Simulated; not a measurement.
# Angle-resolved view of monolayer NbSeS, part 2 of 3

How far below the vacuum do the levels of monolayer NbSeS lie, and where along the normal do they sit?

DFT, LDA, plane-wave PAW, default files, scalar-relativistic.

So far. Step 2 (The crystal that the slab is cut from): At the Fermi level the DOS is 6.22 states/eV a cell, and on the broadened curves Nb 4d holds 71 % of the total there.

## 4. Layer-resolved bands, DOS and potential (continued)

A(k,E), bottom over k along the path and E. Zero: Fermi level.

Ten even steps from '_' (0.01 eV⁻¹) to '@' (2.25 eV⁻¹), each cell a mean:
```
______..::::::--==**%%%%##%%%%**++====--::::....____________
______..::----====--::........--------::....________________
____________________________________________________________
____________________________________________________________
__________________..............____________________________
....____________..______________..______________________....
______..........____________________....__............______
________..--==++++====::..::--====--::......::::..__________
..::--====--::..::--++%%@@%%**====++**%%%%%%%%%%%%++--::....
--::......--============::--==--------::::......::++--::::--
::....--==--....----..______..----..______________..==::::::
==++##**--::--==::______________::==::......____....::**++==
--====::::::--..__________________..==--..............::==--
++--::::==++::....________________..::++**==--::::::::::--++
==----==--......____________________....::==++++++==::::--==
::--==::::......::....______....::::..............::==++--::
____________________....::::....________..::::::::::..______
____________________________________________________________
____________________________________________________________
____________________________________________________________
____________________________________________________________
____________________________________________________________
```
Columns: k along the path (Å⁻¹) from 0 to 2.88; rows upwards: E (eV) from -7.7 to 3.07.

Peaks of A(k,E) at the labelled points: for each region the eleven nearest the zero at most, each over 6 % of that point's highest, and the highest may be left out; weight and spread sum the levels within three half widths or 0.3 eV, so near peaks share levels. Peaks of the spectral function, the first 40 of 88 rows:

```
point  weight on  E (eV)  A (1/eV)  weight near the peak  rms spread of levels (eV)
    K      total   -4.64     4.623                     2                          0
    K      total      -4     5.063                     2                          0
    K      total    -3.5     5.776                     4                      0.139
    K      total   -3.26     5.624                     4                      0.139
    K      total    -2.4     4.626                     2                          0
    K      total   -1.42     4.454                     2                          0
    K      total    0.44     4.374                     2                          0
    K      total    1.76     4.353                     2                          0
    K        top   -4.64     1.658                 0.724                          0
    K        top      -4     1.818                 0.753                          0
    K        top    -3.5     1.351                 0.999                      0.137
    K        top   -3.26     1.595                 0.999                      0.137
    K        top    -2.4     1.624                 0.717                          0
    K        top   -1.42     1.178                 0.527                          0
    K        top    0.44      0.34                 0.149                          0
    K        top    1.76     0.332                 0.148                          0
    K     middle   -4.64     1.075                 0.472                          0
    K     middle   -3.98     0.725                 0.237                          0
    K     middle   -3.48      1.51                 1.278                      0.135
    K     middle   -3.26     1.975                 1.278                      0.135
    K     middle    -2.4     0.406                 0.134                          0
    K     middle   -1.42     1.234                 0.555                          0
    K     middle    0.44     3.207                 1.483                          0
    K     middle    1.76      3.02                 1.395                          0
    K     bottom   -4.64     0.775                 0.313                          0
    K     bottom      -4     1.419                 0.563                          0
    K     bottom   -3.52      1.88                 1.134                      0.134
    K     bottom   -3.28     1.372                 1.134                      0.134
    K     bottom    -2.4     1.847                 0.824                          0
    K     bottom   -1.42     1.286                 0.576                          0
    K     bottom    0.44     0.442                 0.197                          0
    K     bottom    1.76     0.165                 0.068                          0
    Γ      total   -4.96     4.306                     2                          0
    Γ      total    -2.6     8.636                     4                          0
    Γ      total   -1.06     10.53                     6                      0.082
    Γ      total    1.06     4.396                     2                          0
    Γ      total    2.94     9.849                     8                      0.176
    Γ        top   -4.96     1.181                 0.549                          0
    Γ        top    -2.6     2.651                 1.238                          0
    Γ        top   -1.12     1.463                 0.898                      0.087
```

The DOS has structure finer than the step of the table below, so its rows give means over 1 eV, whole bins alone (the curve runs from -15.4 to 6.38 eV). Peaks (eV: height): total -12.0: 4.88, -3.5: 4.98, -2.7: 5.15, 2.6: 5.73; Nb 4d -2.6: 1.54, -0.1: 2.53, 2.6: 3.89, 4.6: 1.71; S 3p -4.5: 1.55, -3.5: 2.02, -2.7: 2.43, -1.1: 1.20; Se 4p -3.5: 1.24, -2.7: 1.07, -1.1: 2.15, 2.6: 1.15; Se 4s -11.9: 1.96.

* holds the states left over by the projection beside any projected weight of its own. The DOS by E, zero at the Fermi level; means over each step; 7 of 8 lines; values in states/eV/cell:

```
E (eV)    total   Nb 4d    S 3p   Se 4p    Se 4s     S 3s    Nb 5s
   -14   0.0764  2.3e-4  6.5e-4  6.4e-4   0.0290   0.0175   0.0282
   -13    0.890  0.0262  0.0103  0.0141    0.372    0.255    0.203
   -12     3.03   0.357  0.0186  0.0237     1.25     1.29   0.0591
   -11  0.00187  3.2e-4       0  2.4e-6   8.6e-4   6.8e-4        0
   -10        0       0       0       0        0        0        0
    -9        0       0       0       0        0        0        0
    -8        0       0       0       0        0        0        0
    -7        0       0       0       0        0        0        0
    -6   2.8e-5  5.0e-6  1.1e-5  7.8e-6        0        0   3.0e-6
    -5     1.48   0.406   0.597   0.317   0.0183   0.0187   0.0962
    -4     2.62   0.691   0.890   0.806   0.0463   0.0475   0.0928
    -3     3.31   0.913    1.40   0.798   0.0428   0.0500   0.0480
    -2     1.64   0.460   0.450   0.677  0.00264  0.00803  0.00740
    -1     2.94   0.552   0.765    1.51   0.0337   0.0195  0.00669
     0     1.76    1.26   0.283   0.138  0.00713  0.00829   0.0175
     1    0.256   0.166  0.0621  0.0145  0.00296  0.00153   4.6e-4
     2    0.927   0.662  0.0523   0.157  0.00811  0.00132   0.0162
     3     3.98    2.50   0.528   0.654   0.0338   0.0497   0.0448
     4     2.13    1.12   0.421   0.351   0.0322   0.0569  0.00582
     5     1.08   0.483   0.189   0.217   0.0283   0.0406   0.0489
```

This run's widths, added to any smearing of the DOS itself: Gaussian 0.45 eV, Lorentzian 0.1 eV plus 0.05 an eV of depth. The intensity by binding energy, zero at the Fermi level; values in % of the maximum within 13 eV:

```
binding energy (eV)  40.8 eV  1486.7 eV  5950 eV
               -1.0     1.94       1.24    0.520
               -0.5     6.44       3.11     1.03
                0.0     79.0       29.4     7.07
                0.5     49.4       31.6     11.7
                1.0     66.3       66.9     29.4
                1.5     72.2       57.8     23.5
                2.0     45.2       34.9     13.5
                2.5     91.0       56.8     18.4
                3.0     79.2       52.4     19.2
                3.5     80.6       61.6     27.2
                4.0     61.8       45.1     18.8
                4.5     73.8       47.0     17.6
                5.0     37.1       25.1     10.2
                5.5     9.01       6.52     2.91
                6.0     3.56       2.76     1.42
                6.5     2.22       1.90     1.13
                7.0     1.67       1.60     1.10
                7.5     1.42       1.54     1.17
                8.0     1.34       1.63     1.35
                8.5     1.39       1.86     1.65
                9.0     1.58       2.31     2.14
                9.5     1.99       3.09     2.95
               10.0     2.81       4.55     4.45
               10.5     4.65       7.69     7.61
               11.0     9.93       16.5     16.4
               11.5     29.3       48.2     47.9
               12.0     57.1       97.4     97.1
               12.5     41.0       76.5     78.1
               13.0     19.5       40.4     42.9
               13.5     9.68       21.3     23.1
               14.0     4.63       9.82     10.5
               14.5     2.53       5.04     5.28
               15.0     1.64       3.13     3.24
```

Maxima picked by a test of local sharpness, so broad peaks and shoulders can be missing; peaks within 0.45 eV of a curve's cut are left out. Valence peaks, by row:

```
photon energy (eV)  binding energy (eV)  height (% of the maximum within 13 eV)  main shell  its share (%)
              40.8                12.05                                   57.99        S 3s          56.84
              40.8                 4.45                                   74.37       Nb 4d          81.18
              40.8                 3.45                                      81       Nb 4d          74.87
              40.8                 2.65                                     100       Nb 4d          80.47
              40.8                  1.3                                   82.27       Nb 4d          76.12
              40.8                 0.15                                   96.22       Nb 4d          95.09
              1487                 12.1                                     100        S 3s          49.59
              1487                 4.45                                    47.5       Nb 4d          36.92
              1487                  3.5                                   61.92       Se 4p          36.68
              1487                 2.65                                    61.7       Nb 4d          37.89
              1487                  1.2                                    73.8       Se 4p          59.83
              1487                  0.2                                   36.47       Nb 4d          71.21
              5950                 12.1                                     100       Se 4s          61.55
              5950                  3.5                                   27.35       Se 4p          44.15
              5950                  2.7                                   19.98       Se 4p          56.54
              5950                 1.15                                   31.71       Se 4p          74.47
```

From the Fermi level. The planar mean, electrostatic potential by z:

```
z (Å)  planar mean, electrostatic potential (eV)
  0.0                                       6.05
  0.5                                       6.03
  1.0                                       6.01
  1.5                                       6.01
  2.0                                       6.01
  2.5                                       6.01
  3.0                                       6.01
  3.5                                       6.01
  4.0                                       6.01
  4.5                                       6.00
  5.0                                       5.98
  5.5                                       5.90
  6.0                                       5.51
  6.5                                       3.70
  7.0                                      -1.64
  7.5                                      -3.42
  8.0                                      -4.20
  8.5                                      -5.98
  9.0                                      -14.5
  9.5                                      -14.1
 10.0                                      -7.18
 10.5                                      -6.67
 11.0                                      -4.24
 11.5                                       2.70
 12.0                                       5.41
 12.5                                       5.96
 13.0                                       6.07
 13.5                                       6.09
 14.0                                       6.10
 14.5                                       6.10
 15.0                                       6.10
 15.5                                       6.10
 16.0                                       6.10
 16.5                                       6.10
 17.0                                       6.10
 17.5                                       6.09
 18.0                                       6.06
```

The intensity has structure finer than the step of the table below, so its rows give means over 1 eV, whole bins alone (the curve runs from -15.4 to 1.38 eV). Peaks (eV: height): S K-beta -2.7: 99.9, -1.1: 61.8; S K-beta, E along x -2.7: 121; S K-beta, E along y -2.7: 121; S K-beta, E along z -3.4: 108, -1.1: 101; S L2,3 -12.1: 99.5.

Shapes are the site's partial DOS without matrix elements, which overweights lines from ligand s bands. The intensity by emission energy less the core level's binding energy, zero at the Fermi level; means over each step; 7 of 11 lines; values in % of the unpolarised maximum:

```
emission energy less the core level's binding energy (eV)  S K-beta  S K-beta, E along x  S K-beta, E along y  S K-beta, E along z  S L2,3  Nb L-beta2  Se K-beta valence
                                                      -14     0.641                0.512                0.512                0.898    7.92        6.51               2.58
                                                      -13      1.21                0.860                0.860                 1.89    34.6        13.0               3.38
                                                      -12      1.46                 1.15                 1.15                 2.08    79.4        19.0               3.97
                                                      -11      1.02                0.956                0.956                 1.16    15.8        13.2               4.32
                                                      -10      1.10                 1.10                 1.10                 1.10    3.71        8.23               5.11
                                                       -9      1.48                 1.51                 1.51                 1.40    1.68        7.37               6.67
                                                       -8      2.23                 2.32                 2.32                 2.04   0.975        8.87               9.50
                                                       -7      3.95                 4.18                 4.18                 3.49   0.664        13.4               14.9
                                                       -6      10.0                 10.9                 10.9                 8.25   0.580        25.8               26.5
                                                       -5      43.6                 47.9                 47.9                 35.0    2.01        56.7               49.0
                                                       -4      72.4                 72.1                 72.1                 73.2    4.74        85.8               73.7
                                                       -3      92.4                  101                  101                 76.0    4.75        98.2               87.8
                                                       -2      59.6                 65.2                 65.2                 48.5    1.28        91.5               96.7
                                                       -1      53.2                 36.8                 36.8                 85.9    1.96        83.5               91.5
                                                        0      21.5                 13.7                 13.7                 35.9   0.633        66.6               55.0
```

Run time: 16 s on 2 threads of Intel Xeon 6975P-C (Granite Rapids), shared host (SCF, states at listed k-points, fields at the nuclei and DOS, LDA, spin-polarised, NbSeS, 3 atoms, k-mesh 12×12×1, cutoff 420 eV).

[end of part 2 of 3]

[Logs are printed without paths, hosts, clocks, repeated set-up lines and the standing remarks that a program may print on its own settings, such as how far it seeks lower states.]

[Hosts, paths, dates, database ids (printed as entryN), source tags and the programs' standing remarks are cut or masked in the printed files.]

[Maps of the electrostatic potential energy from the program leave out the sawtooth potential of an applied field or a dipole correction, so their vacuum need not be flat; work functions include it.]
